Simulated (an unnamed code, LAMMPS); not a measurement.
## Glassy 71SiO2-29K2O (mol %) (144 atoms): a reference run and its variants

Density of this cell: 2.46 g/cm³. The cell holds 144 atoms: 34 Si, 28 K and 82 O. Its edges and angles: a = 13.142 Å, b = 13.142 Å, c = 13.142 Å, α = 90.0°, β = 90.0°, γ = 90.0°. 144 atoms (34 Si, 28 K, 82 O) placed at random at 2.41 g/cm³, melted at 4000 K for 10 ps at fixed volume with the Morse and Coulomb pair potential with partial charges (Pedone, Malavasi, Menziani, Cormack and Segre, J. Phys. Chem. B 110, 11780 (2006)). Quenched from 4000 K to 300 K at 10 K/ps and fixed volume, held 10 ps at zero pressure.

Geometry: as built.

Reference run: Kohn-Sham DFT, PBE, PAW (set soft_2), plane waves (unnamed code), cutoff 420 eV, Γ point, fermi-dirac smearing of 0.025 eV.

| Quantity | Value |
| --- | --- |
| r.m.s. force component | 1.462 eV/Å |
| pressure | 6.182 GPa |
| gap (highest filled to lowest empty level) | 2.08 eV |
| SCF cycles | 10 |
| time | 11 s on 8 threads of AMD EPYC 9R45, shared host |

**Question.** The same geometry is run again with each of these changes. How far do the results move, and how long does each run take?
- dispersion D4
- spin polarised
- k-mesh 2×2×2
- functional revPBE
- support functions low
- cutoff 600 eV

Differences are against the plane-wave reference (Kohn-Sham DFT, PBE, PAW (set soft_2), plane waves), whose r.m.s. force component is 1.46 eV/Å. Energies are set beside the reference only for runs with its functional, potentials and electron count. The program adds a Pulay correction for the finite basis to its stress, so pressure follows the cutoff otherwise than in a code without one. Times are for 8 threads of AMD EPYC 9R45, shared host. The reference's time includes grids, which some other runs skip.

```
                  run  Δ force, r.m.s. (meV/Å)  share of r.m.s. force (%)  Δ energy (meV/atom)  Δ pressure (GPa)  Δ gap (eV)  cycles     time  host memory (GiB)
            reference                        -                          -                    -                 -           -      10     11 s                3.6
        dispersion D4                     15.3                       1.04                    -             -1.35           0      10     10 s                3.6
     spin polarised §                    0.012                     8.0e-4                    0                 0           0      16     17 s                5.6
         k-mesh 2×2×2                    0.776                     0.0531                -0.21            0.0024      0.0025      10  1.7 min                 11
    functional revPBE                     49.7                       3.40                    -              2.21       0.163      10     10 s                3.5
support functions low                    0.711                     0.0487                -4.31            0.0086     -4.0e-4      13     44 s                4.6
        cutoff 600 eV                    0.431                     0.0295                -3.33            0.0064      4.0e-4      10     16 s                5.6
```

§ No starting moments were typed, so this run doesn't test for magnetism.

Among the changes of functional, dispersion, potentials or spin set against this reference that can be judged, functional revPBE moves the forces most, by 50 meV/Å r.m.s. (3.4 %). Left aside, for changing more than the model or being in doubt: spin polarised (0.012 meV/Å). Among numerical settings the force difference runs from 0.43 meV/Å (cutoff 600 eV) to 0.78 meV/Å (k-mesh 2×2×2). At 144 atoms the run with support functions low takes roughly 3.9 times the time of plane waves (whose run also made extra analyses, so the like-for-like ratio is larger), in 13 SCF cycles against 10. Differences between support functions and plane waves include what basis error the plane-wave run still has. 

[Logs are printed without paths, hosts, clocks, repeated set-up lines and the standing remarks that a program may print on its own settings, such as how far it seeks lower states.]

[Hosts, paths, dates, database ids (printed as entryN), source tags and the programs' standing remarks are cut or masked in the printed files.]
